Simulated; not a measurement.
Records of electronic-structure calculations.

```json
{"subject": "SrTiO3 (Tausonite, Pm-3m): from the cell to its phonons", "lattice_ang": [[3.8911, 0.0, 0.0], [0.0, 3.8911, 0.0], [0.0, 0.0, 3.8911]], "atoms": [["Sr", 0.5, 0.5, 0.5], ["Ti", 0.0, 0.0, 0.0], ["O", 0.5, 0.0, 0.0], ["O", 0.0, 0.5, 0.0], ["O", 0.0, 0.0, 0.5]], "method": "DFT PBEsol, scalar-relativistic, plane waves, PAW", "program": "unnamed code", "settings_of_one_run": "cutoff 420 eV, 6×6×6 k-mesh, fixed occupations", "cost": "3 runs, 20 s in all on 8 threads of Arm Neoverse V2, shared host (the runs of this entry)", "notes": "With the macroscopic field of the longitudinal modes the top of the zone-centre spectrum lies at 763 cm⁻¹, against 533 cm⁻¹ without it. These are harmonic frequencies at zero temperature: anharmonic shifts, linewidths and thermal expansion are left out.", "results": {"space_group_after_relaxation_within_0p01_a": "Pm-3m", "volume_per_atom": "11.8 Å³", "gap_on_the_k_mesh": "1.85 eV", "highest_optical_mode_at_the_zone_centre_no_lo_to_term": "533 cm⁻¹", "top_of_the_zone_centre_spectrum_with_the_field": "763 cm⁻¹", "lowest_optical_zone_centre_mode": "-86.1 cm⁻¹", "mean_high_frequency_dielectric_constant": "6.31", "largest_born_charge_third_of_the_trace": "7.30 e", "imaginary_modes_at_gamma_the_only_wavevector_solved": "yes"}}
```

[Logs are printed without paths, hosts, clocks, repeated set-up lines and the standing remarks that a program may print on its own settings, such as how far it seeks lower states.]

[Hosts, paths, dates, database ids (printed as entryN), source tags and the programs' standing remarks are cut or masked in the printed files.]
